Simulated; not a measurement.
# Meshes and cutoff for the phonons of YN (Fm-3m), part 2 of 4

Wanted: convergence of the phonons of YN (Fm-3m) against cost.

DFT PBEsol, scalar-relativistic, plane waves, PAW.

So far, highest frequency on the path or at a solved wavevector (cm⁻¹): step 3 (the dispersion) 564. The relaxed cell has a = 4.856 Å (conventional setting).

**4. Another q mesh, q mesh 2×2×2**

The q mesh is changed to 2×2×2, to see how far the force constants must reach.

The input, input.yaml:

```yaml
crystal:
  lattice:
    - [0.0, 2.4281564098, 2.4281564098]
    - [2.4281564098, 0.0, 2.4281564098]
    - [2.4281564098, 2.4281564098, 0.0]
  atoms:
    - { symbol: "Y", position: [0.0, 0.0, 0.0] }
    - { symbol: "N", position: [0.5, 0.5, 0.5] }
kpoints:
  mp_grid: { grid: [12, 12, 12] }
hamiltonian:
  xc: pbesol
scf:
  occupations: { method: gaussian, width: 0.01 }
output:
  eigenvalues: true
phonons:
  method: dfpt
  qmesh: [2, 2, 2]
  temperatures: { t_max: 1000, t_step: 50 }
  qpath:
    path:
      - [[0.0, 0.0, 0.0], [0.5, 0.0, 0.5], [0.625, 0.25, 0.625]]
      - [[0.375, 0.375, 0.75], [0.0, 0.0, 0.0], [0.5, 0.5, 0.5], [0.5, 0.25, 0.75], [0.5, 0.0, 0.5]]
    npoints: 10
```

The run is started by

```sh
dft run input.yaml --threads 4 --pin off --max-ram 7168MiB --backend cpu --events-out ev --progress --plain --runs-dir out
```

Numbers of over 12 decimals in the logs are rounded to 6 here.

Output:

```text
[...]
Crystal: 2 atoms, lattice volume = 28.633 Å³
Basis set: ecut = 420 eV, 537 PW (Γ), exchange–correlation on 48×48×48 points (8 copies of the dense FFT grid, shifted against one another)
Bands: 12, of which v1, the nominal top of the filled ones, is band 8 counted from 1 (7 counted from 0)
Symmetry: 48 space group operations
k-points: 72 of 1728
[...]
SCF iter   1: F=—  HF=-4177.255907 eV  |F-HF|=—  |Δ(HF+E_count)|=         —  Δρ=1.44e-2  dr2=6.92e-2  ethr=1.77e-3  ⟨swp⟩=6.0  Hψ=4648  notcnv=0
[...]
SCF iter   7: F=-4177.241606 eV  HF=-4177.241606 eV  |F-HF|=1.82e-12  |Δ(HF+E_count)|=  2.46e-11  Δρ=7.47e-8  dr2=4.27e-13  ethr=1.00e-12  ⟨swp⟩=5.2  Hψ=3356  notcnv=0
SCF 1 converged in 7 iterations: F = -4177.241606 eV  dr2 = 4.27e-13
[...]
SCF iter   8: F=-4177.241606 eV  HF=-4177.241606 eV  |F-HF|=0.00e0  |Δ(HF+E_count)|=  9.09e-13  Δρ=1.55e-9  dr2=7.29e-16  ethr=1.00e-12  ⟨swp⟩=1.0  Hψ=2016  notcnv=0
SCF 2 converged in 8 iterations: F = -4177.241606 eV  dr2 = 7.29e-16
k-points: 163 of 1728 (irreducible under 8 space group operations, time reversal used)
[...]
SCF iter   3: F=-4177.241606 eV  HF=-4177.241606 eV  |F-HF|=6.37e-12  |Δ(HF+E_count)|=  1.91e-11  Δρ=1.71e-7  dr2=8.04e-12  ethr=1.00e-12  ⟨swp⟩=1.0  Hψ=4739  notcnv=0
SCF 3 converged in 3 iterations: F = -4177.241606 eV  dr2 = 8.04e-12
[...]
Bands: 9, of which v1, the nominal top of the filled ones, is band 8 counted from 1 (7 counted from 0)
k-points: 280
[...]
Eigensolver: Dense (280 Hₖ)
SCF iter   1: F=—  HF=-4177.242707 eV  |F-HF|=—  |Δ(HF+E_count)|=         —  Δρ=2.51e-4  dr2=3.51e-6  ethr=1.00e-1
[...]
SCF iter   4: F=-4177.242710 eV  HF=-4177.242710 eV  |F-HF|=3.31e-9  |Δ(HF+E_count)|=   2.60e-7  Δρ=7.11e-6  dr2=4.23e-9  ethr=5.54e-9
SCF 1 converged in 4 iterations: F = -4177.242710 eV  dr2 = 4.23e-9
[...]
SCF converged after 7 iterations
Free energy (F): -4177.241606 eV
[...]
Internal energy: -4177.241606 eV  (E = F + TS)
E sigma→0 (E₀):  -4177.241606 eV
Fermi energy:    12.139419 eV
[...]
--- Band table (eV; the first three rows and the last of 72) ---
  k-point 0: bands = [... 4 lower, -0.7896, 12.1017, 12.1017, 12.1017, 15.2296, 15.2296, 15.2296, 16.3730]
  k-point 1: bands = [... 4 lower, -0.6580, 11.6374, 11.8470, 11.8470, 15.2886, 15.4086, 15.4086, 16.7892]
  k-point 2: bands = [... 4 lower, -0.3078, 10.6564, 11.2820, 11.2820, 15.4312, 15.8938, 15.8938, 17.7483]
  k-point 71: bands = [... 4 lower, 0.1644, 9.8926, 10.5532, 10.5532, 16.1191, 16.1191, 19.6155, 20.2292]
[...]
ASR residual: 2.210e-5 → 0.000e0 eV/Å²; symmetrization residual: 4.923e-7 eV/Å²
  ASR residual per site (eV/Å²): 1.66e-5 2.21e-5
  Γ frequencies (cm⁻¹): 0.00 0.00 0.00 168.16 168.16 168.16
[...]
ε∞ (high-frequency dielectric tensor):
       15.096325     0.000000    -0.000000
        0.000000    15.096325     0.000000
       -0.000000     0.000000    15.096325
[...]
Born effective charges Z* (e; rows j = field, columns β = displacement):
    site 0:
         4.75965   -0.00000    0.00000
         0.00000    4.75965   -0.00000
        -0.00000    0.00000    4.75965
    site 1:
        -4.75965    0.00000   -0.00000
        -0.00000   -4.75965    0.00000
         0.00000   -0.00000   -4.75965
  Z* charge neutrality: 1.938e-3 e pre-enforcement
[...]
optical modes at Γ without the LO–TO term, one row a degenerate level:
      ω (cm⁻¹)  modes    IR ((D/Å)²/amu)
        168.16      3           129.5766
  optical modes at Γ + LO–TO along q̂ = [1.0000, 0.0000, 0.0000]:
      ω (cm⁻¹)  modes    IR ((D/Å)²/amu)
        168.16      2            86.3844
        491.33      1            43.1922
  optical modes at Γ + LO–TO along q̂ = [0.0000, 1.0000, 0.0000]:
      ω (cm⁻¹)  modes    IR ((D/Å)²/amu)
        168.16      2            86.3844
        491.33      1            43.1922
  optical modes at Γ + LO–TO along q̂ = [0.0000, 0.0000, 1.0000]:
      ω (cm⁻¹)  modes    IR ((D/Å)²/amu)
        168.16      2            86.3844
        491.33      1            43.1922
--- Phonons (arbitrary-q DFPT): 3 irreducible q on the 2×2×2 mesh ---
[...]
interpolated dispersion: 63 rows × 6 modes
[...]
```

It took 29 s on 4 threads of Arm Neoverse V1, shared host; peak memory 0.81 GiB.

Numbers from this step:

```
highest frequency on the path or at a solved wavevector : 557.1 cm⁻¹
mean frequency                                          : 281.2 cm⁻¹
Debye temperature (second moment)                       : 569 K
logarithmic mean frequency                              : 254.1 cm⁻¹
lowest mode on the q mesh (acoustic modes at Γ apart)   : 141.3 cm⁻¹
zero-point energy per atom                              : 52.29 meV
heat capacity at 300 K                                  : 21.13 J/(mol atoms K)
vibrational entropy at 300 K                            : 22.08 J/(mol atoms K)
```

Frequencies (cm⁻¹) solved at each irreducible wavevector; negative means imaginary. Frequencies by wavevector, by row:

| q in reciprocal lattice units | star | mode 1 | mode 2 | mode 3 | mode 4 | mode 5 | mode 6 |
| --- | --- | --- | --- | --- | --- | --- | --- |
| 0 0 0 | 1 | 0 | 0 | 0 | 168.2 | 168.2 | 168.2 |
| 0 0 -0.5 | 4 | 141.3 | 141.3 | 307.2 | 381.2 | 381.2 | 557.1 |
| 0 -0.5 -0.5 | 3 | 148.9 | 148.9 | 233.6 | 253.9 | 253.9 | 442.2 |

Interpolated from a 2×2×2 q mesh, rough between the solved points, with the LO-TO term (at Γ the limit along the path; where Γ stands inside the path, tables give the limit on arrival). Phonon branches along the path, in cm⁻¹:

| point | branch 1 | branch 2 | branch 3 | branch 4 | branch 5 | branch 6 |
| --- | --- | --- | --- | --- | --- | --- |
| Γ | 0 | 0 | 0 | 168 | 168 | 491 |
| halfway | 140 | 140 | 189 | 275 | 275 | 499 |
| X | 149 | 149 | 234 | 254 | 254 | 442 |
| halfway | 152 | 171 | 232 | 268 | 292 | 440 |
| U | 151 | 211 | 226 | 300 | 373 | 433 |
| jump to K | 151 | 211 | 226 | 300 | 373 | 433 |
| halfway | 106 | 161 | 227 | 308 | 333 | 514 |
| Γ | 0 | 0 | 0 | 168 | 168 | 491 |
| halfway | 108 | 108 | 220 | 292 | 292 | 524 |
| L | 141 | 141 | 307 | 381 | 381 | 557 |
| halfway | 149 | 180 | 267 | 345 | 393 | 487 |
| W | 180 | 210 | 210 | 320 | 397 | 397 |
| halfway | 168 | 174 | 229 | 288 | 312 | 436 |
| X | 149 | 149 | 234 | 254 | 254 | 442 |

The phonon branches as a text plot (rows in cm⁻¹):

```
    545 |                                    *******
    522 |                       **         **       *
    499 |********            ***  *********          *
    476 |        *                                    *
    453 |         *****     *                          *       **
    429 |              *****                            *   ***
    406 |                   *                          *****
    383 |                 *  **                 *******    *
    360 |                *     *               *    **      *
    337 |                   *****             *       ***    *
    313 |               *  *    *            *  ***      ****
    290 |       *      ****      *          *  *   ***       **
    267 |    *** **** **                   *  *       *       ***
    244 |   *       ***     ****  **         *         **      **
    221 |        ***   ******   *   *     * *            ******
    197 |  *   **       **   **  *  *    *             *** **
    174 |**  **        *       *     ****  *         **  ******
    151 |      *************    * **      *     *********      **
    128 |   ***             **** *           ***
    104 |   *                   * ***    * **
     81 |  *                     ****     *
     58 | *                         **  **
     35 | *                          *  *
     12 |*                            **
         Γ           X  U|K            Γ         L        W     X
```

The mean frequency is 281.2 cm⁻¹, -11.0 cm⁻¹ against the base run.

The highest branch reaches 557 cm⁻¹ on this path, at L. No branch goes imaginary on this path.

**5. Another q mesh, q mesh 3×3×3**

The q mesh is changed to 3×3×3, to see how far the force constants must reach.

Edit input.yaml of step 4 so:

```diff
@@ -18,3 +18,3 @@
   method: dfpt
-  qmesh: [2, 2, 2]
+  qmesh: [3, 3, 3]
   temperatures: { t_max: 1000, t_step: 50 }
```

Output:

```text
[...]
Crystal: 2 atoms, lattice volume = 28.633 Å³
Basis set: ecut = 420 eV, 537 PW (Γ), exchange–correlation on 48×48×48 points (8 copies of the dense FFT grid, shifted against one another)
Bands: 12, of which v1, the nominal top of the filled ones, is band 8 counted from 1 (7 counted from 0)
Symmetry: 48 space group operations
k-points: 72 of 1728
[...]
optical modes at Γ + LO–TO along q̂ = [0.0000, 1.0000, 0.0000]:
      ω (cm⁻¹)  modes    IR ((D/Å)²/amu)
        168.16      2            86.3844
        491.33      1            43.1922
  optical modes at Γ + LO–TO along q̂ = [0.0000, 0.0000, 1.0000]:
      ω (cm⁻¹)  modes    IR ((D/Å)²/amu)
        168.16      2            86.3844
        491.33      1            43.1922
--- Phonons (arbitrary-q DFPT): 4 irreducible q on the 3×3×3 mesh ---
[...]
interpolated dispersion: 63 rows × 6 modes
[...]
[key lines of the parts left out:]
SCF converged after 7 iterations
Free energy (F): -4177.241606 eV
Fermi energy:    12.139419 eV
```

Wall time 59 s (4 threads); peak memory 1.1 GiB; 3.8 min of CPU time.

The mean frequency is 290.9 cm⁻¹, -1.3 cm⁻¹ against the base run.

**6. Another q mesh, q mesh 6×6×6**

The q mesh is changed to 6×6×6, to see how far the force constants must reach.

Edit input.yaml of step 5 so:

```diff
@@ -18,3 +18,3 @@
   method: dfpt
-  qmesh: [3, 3, 3]
+  qmesh: [6, 6, 6]
   temperatures: { t_max: 1000, t_step: 50 }
```

Output:

```text
[...]
Crystal: 2 atoms, lattice volume = 28.633 Å³
Basis set: ecut = 420 eV, 537 PW (Γ), exchange–correlation on 48×48×48 points (8 copies of the dense FFT grid, shifted against one another)
Bands: 12, of which v1, the nominal top of the filled ones, is band 8 counted from 1 (7 counted from 0)
Symmetry: 48 space group operations
k-points: 72 of 1728
[...]
optical modes at Γ + LO–TO along q̂ = [0.0000, 1.0000, 0.0000]:
      ω (cm⁻¹)  modes    IR ((D/Å)²/amu)
        168.16      2            86.3844
        491.33      1            43.1922
  optical modes at Γ + LO–TO along q̂ = [0.0000, 0.0000, 1.0000]:
      ω (cm⁻¹)  modes    IR ((D/Å)²/amu)
        168.16      2            86.3844
        491.33      1            43.1922
--- Phonons (arbitrary-q DFPT): 16 irreducible q on the 6×6×6 mesh ---
[...]
interpolated dispersion: 63 rows × 6 modes
[...]
[key lines of the parts left out:]
SCF converged after 7 iterations
Free energy (F): -4177.241606 eV
Fermi energy:    12.139419 eV
```

The job ended after 5.6 min (4 threads; peak memory 1.7 GiB; 22 min of CPU time).

Frequencies (cm⁻¹) solved at each irreducible wavevector; negative means imaginary. Frequencies by wavevector, by row:

| q in reciprocal lattice units | star | mode 1 | mode 2 | mode 3 | mode 4 | mode 5 | mode 6 |
| --- | --- | --- | --- | --- | --- | --- | --- |
| 0 0 0 | 1 | 0 | 0 | 0 | 168.2 | 168.2 | 168.2 |
| 0 0 0.1667 | 8 | 79.2 | 79.2 | 144.8 | 269.2 | 269.2 | 540.7 |
| 0 0 0.3333 | 8 | 125.9 | 125.9 | 259.9 | 353 | 353 | 558 |
| 0 0 -0.5 | 4 | 141.3 | 141.3 | 307.2 | 381.2 | 381.2 | 557.1 |
| 0 0.1667 0.1667 | 6 | 91.7 | 91.7 | 151.3 | 245.8 | 245.8 | 535.9 |
| 0 0.1667 0.3333 | 24 | 131.5 | 134.2 | 224.6 | 306.6 | 346.2 | 534.7 |
| 0 0.1667 -0.5 | 24 | 149.6 | 164.2 | 279.2 | 364 | 392.6 | 527.8 |
| 0 0.1667 -0.3333 | 24 | 139.8 | 165.3 | 269.5 | 366.1 | 381.1 | 537.9 |
| 0 0.1667 -0.1667 | 12 | 109.9 | 128.1 | 208.4 | 307.4 | 347.1 | 546.9 |
| 0 0.3333 0.3333 | 6 | 149.5 | 149.5 | 219.7 | 279.5 | 279.5 | 496.4 |
| 0 0.3333 -0.5 | 24 | 163.3 | 190 | 235 | 319.6 | 377.1 | 458.8 |
| 0 0.3333 -0.3333 | 12 | 158.2 | 210.9 | 246.8 | 366.1 | 402.5 | 483.8 |
| 0 -0.5 -0.5 | 3 | 148.9 | 148.9 | 233.6 | 253.9 | 253.9 | 442.2 |
| 0.1667 0.3333 -0.5 | 24 | 156.3 | 175.6 | 243.7 | 350 | 376 | 505.4 |
| 0.1667 0.3333 -0.3333 | 24 | 171.8 | 195.1 | 250.1 | 377.9 | 394.4 | 483 |
| 0.1667 -0.5 -0.3333 | 12 | 192.5 | 200.1 | 223.3 | 362.4 | 409.3 | 421.4 |

The mean frequency is 293.2 cm⁻¹, +1.0 cm⁻¹ against the base run.

**7. The series together**

Times are for 4 threads of Arm Neoverse V1, shared host. The runs compared:

| no. | q mesh | k-mesh | mean frequency (cm⁻¹) | zero-point energy per atom (meV) | lowest frequency on the path (cm⁻¹) | time | memory (GiB) |
| --- | --- | --- | --- | --- | --- | --- | --- |
| 1 | 2×2×2 | 12×12×12 | 281.2 | 52.29 | 0 | 29 s | 0.81 |
| 2 | 3×3×3 | 12×12×12 | 290.9 | 54.09 | 0 | 59 s | 1.1 |
| 3 | 6×6×6 | 12×12×12 | 293.2 | 54.52 | 0 | 5.6 min | 1.7 |

The phonon density of states has structure finer than the step of the table below, so its rows give means over 20 cm⁻¹, whole bins alone (the curve runs from 2.5 to 558 cm⁻¹). Peaks (cm⁻¹: height): 2×2×2, 12×12×12 152.5: 0.0482, 232.5: 0.031, 322.5: 0.0214, 507.5: 0.0161; 3×3×3, 12×12×12 162.5: 0.0398, 227.5: 0.0239, 377.5: 0.0282, 397.5: 0.0250, 532.5: 0.0165; 6×6×6, 12×12×12 162.5: 0.0328, 232.5: 0.0260, 377.5: 0.0322, 542.5: 0.0158.

The runs together. The phonon density of states by wavenumber; means over each step; values in 1/cm⁻¹/cell:

| wavenumber (cm⁻¹) | 2×2×2, 12×12×12 | 3×3×3, 12×12×12 | 6×6×6, 12×12×12 |
| --- | --- | --- | --- |
| 20 | 4.7e-5 | 1.5e-4 | 7.4e-5 |
| 40 | 2.7e-4 | 6.4e-4 | 3.9e-4 |
| 60 | 8.1e-4 | 0.00154 | 0.00111 |
| 80 | 0.00209 | 0.00298 | 0.00252 |
| 100 | 0.00486 | 0.00524 | 0.00498 |
| 120 | 0.0108 | 0.00923 | 0.00968 |
| 140 | 0.0285 | 0.0197 | 0.0229 |
| 160 | 0.0297 | 0.0337 | 0.0303 |
| 180 | 0.0159 | 0.0199 | 0.0196 |
| 200 | 0.0126 | 0.0132 | 0.0133 |
| 220 | 0.0117 | 0.0120 | 0.0103 |
| 240 | 0.0201 | 0.0162 | 0.0181 |
| 260 | 0.0137 | 0.0148 | 0.0139 |
| 280 | 0.0146 | 0.0110 | 0.0106 |
| 300 | 0.0153 | 0.0110 | 0.00904 |
| 320 | 0.0194 | 0.0105 | 0.00929 |
| 340 | 0.0168 | 0.0125 | 0.0124 |
| 360 | 0.0121 | 0.0172 | 0.0192 |
| 380 | 0.0127 | 0.0227 | 0.0282 |
| 400 | 0.00763 | 0.0156 | 0.0127 |
| 420 | 0.00286 | 0.00274 | 0.00179 |
| 440 | 0.00763 | 0.00406 | 0.00419 |
| 460 | 0.00676 | 0.00410 | 0.00482 |
| 480 | 0.00710 | 0.00465 | 0.00581 |
| 500 | 0.0122 | 0.00624 | 0.00723 |
| 520 | 0.00988 | 0.0103 | 0.00953 |
| 540 | 0.00345 | 0.0128 | 0.0141 |

The runs together, line C_V. Table of C_V by temperature; values in J/mol-atom/K:

| temperature (K) | 2×2×2, 12×12×12 | 3×3×3, 12×12×12 | 6×6×6, 12×12×12 |
| --- | --- | --- | --- |
| 0 | 0 | 0 | 0 |
| 50 | 2.57 | 2.55 | 2.48 |
| 100 | 9.31 | 9.01 | 8.89 |
| 150 | 14.4 | 14.0 | 13.9 |
| 200 | 17.7 | 17.4 | 17.3 |
| 250 | 19.8 | 19.5 | 19.4 |
| 300 | 21.1 | 20.9 | 20.8 |
| 350 | 22.0 | 21.8 | 21.8 |
| 400 | 22.6 | 22.5 | 22.5 |
| 450 | 23.1 | 23.0 | 22.9 |
| 500 | 23.4 | 23.3 | 23.3 |
| 550 | 23.7 | 23.6 | 23.6 |
| 600 | 23.9 | 23.8 | 23.8 |
| 650 | 24.0 | 23.9 | 23.9 |
| 700 | 24.1 | 24.1 | 24.1 |
| 750 | 24.2 | 24.2 | 24.2 |
| 800 | 24.3 | 24.3 | 24.3 |
| 850 | 24.4 | 24.4 | 24.3 |
| 900 | 24.5 | 24.4 | 24.4 |
| 950 | 24.5 | 24.5 | 24.5 |
| 1000 | 24.5 | 24.5 | 24.5 |

**8. Another k mesh, k-mesh 4×4×4, q mesh 2×2×2**

The k mesh is changed to 4×4×4 on a small fixed q mesh, to find the coarsest that serves.

Edit input.yaml of step 6 so:

```diff
@@ -9,3 +9,3 @@
 kpoints:
-  mp_grid: { grid: [12, 12, 12] }
+  mp_grid: { grid: [4, 4, 4] }
 hamiltonian:
@@ -18,3 +18,3 @@
   method: dfpt
-  qmesh: [6, 6, 6]
+  qmesh: [2, 2, 2]
   temperatures: { t_max: 1000, t_step: 50 }
```

Output:

```text
[...]
Crystal: 2 atoms, lattice volume = 28.633 Å³
Basis set: ecut = 420 eV, 537 PW (Γ), exchange–correlation on 48×48×48 points (8 copies of the dense FFT grid, shifted against one another)
Bands: 12, of which v1, the nominal top of the filled ones, is band 8 counted from 1 (7 counted from 0)
Symmetry: 48 space group operations
k-points: 8 of 64
[...]
SCF iter   1: F=—  HF=-4177.191252 eV  |F-HF|=—  |Δ(HF+E_count)|=         —  Δρ=1.71e-2  dr2=1.04e-1  ethr=1.77e-3  ⟨swp⟩=5.8  Hψ=517  notcnv=0
[...]
SCF iter  11: F=-4177.174901 eV  HF=-4177.174901 eV  |F-HF|=0.00e0  |Δ(HF+E_count)|=  1.55e-11  Δρ=8.63e-8  dr2=2.14e-12  ethr=1.00e-12  ⟨swp⟩=4.4  Hψ=412  notcnv=0
SCF 1 converged in 11 iterations: F = -4177.174901 eV  dr2 = 2.14e-12
[...]
SCF iter   8: F=-4177.174901 eV  HF=-4177.174901 eV  |F-HF|=1.82e-12  |Δ(HF+E_count)|=  9.09e-13  Δρ=4.78e-9  dr2=7.16e-15  ethr=1.00e-12  ⟨swp⟩=1.0  Hψ=224  notcnv=0
SCF 2 converged in 8 iterations: F = -4177.174901 eV  dr2 = 7.16e-15
k-points: 13 of 64 (irreducible under 8 space group operations, time reversal used)
[...]
SCF iter   6: F=-4177.174673 eV  HF=-4177.174673 eV  |F-HF|=1.27e-11  |Δ(HF+E_count)|=  2.73e-12  Δρ=4.08e-7  dr2=3.16e-11  ethr=1.00e-12  ⟨swp⟩=2.7  Hψ=390  notcnv=0
SCF 3 converged in 6 iterations: F = -4177.174673 eV  dr2 = 3.16e-11
[...]
SCF converged after 11 iterations
Free energy (F): -4177.174901 eV
[...]
Internal energy: -4177.174607 eV  (E = F + TS)
E sigma→0 (E₀):  -4177.174754 eV
Entropy (-TS):   -0.000294 eV (-0.147 meV/atom)
Fermi energy:    12.165909 eV
[...]
--- Band table (eV; the first three rows and the last of 8) ---
  k-point 0: bands = [... 4 lower, -0.7391, 12.1583, 12.1583, 12.1583, 15.2233, 15.2233, 15.2233, 16.3933]
  k-point 1: bands = [... 4 lower, 0.2076, 9.6509, 10.7255, 10.7255, 15.7733, 16.6104, 16.6104, 18.8034]
  k-point 2: bands = [... 4 lower, 1.1403, 7.9483, 9.8167, 9.8167, 17.9093, 18.5940, 18.5940, 18.8547]
  k-point 7: bands = [... 4 lower, 0.2191, 9.9329, 10.5867, 10.5867, 16.1320, 16.1320, 19.6191, 20.2162]
[...]
ASR residual: 1.005e-4 → 0.000e0 eV/Å²; symmetrization residual: 5.853e-8 eV/Å²
  ASR residual per site (eV/Å²): 1.89e-5 1.00e-4
  Γ frequencies (cm⁻¹): -374.81 -374.81 -374.81 0.00 0.00 0.00
--- Phonons (arbitrary-q DFPT): 3 irreducible q on the 2×2×2 mesh ---
[...]
interpolated dispersion: 62 rows × 6 modes
[...]
zero-point energy: 0.063669 eV/cell   skipped modes (ω ≤ 0): 915, of them read as no rigid motion or as one in doubt: 912 (2.855e0 modes/cell left out, lowest -1373.31 cm⁻¹)   left out of the sums: 4.76e-1 of the cell's modes: C_V's classical limit lies that fraction below 3 k_B per atom; for a crystal, a wire or a layer, F and S can be off by more, and a phonons.interpolated_qmesh denser along its periods is the remedy for the sampling
```

It took 2.8 s on 4 threads; peak memory 0.36 GiB; 8.5 s of CPU time.

The run finished; it serves as a test, and its numbers are not taken as the result.

(Continued in part 3 of 4.)

[Logs are printed without paths, hosts, clocks, repeated set-up lines and the standing remarks that a program may print on its own settings, such as how far it seeks lower states.]

[Hosts, paths, dates, database ids (printed as entryN), source tags and the programs' standing remarks are cut or masked in the printed files.]
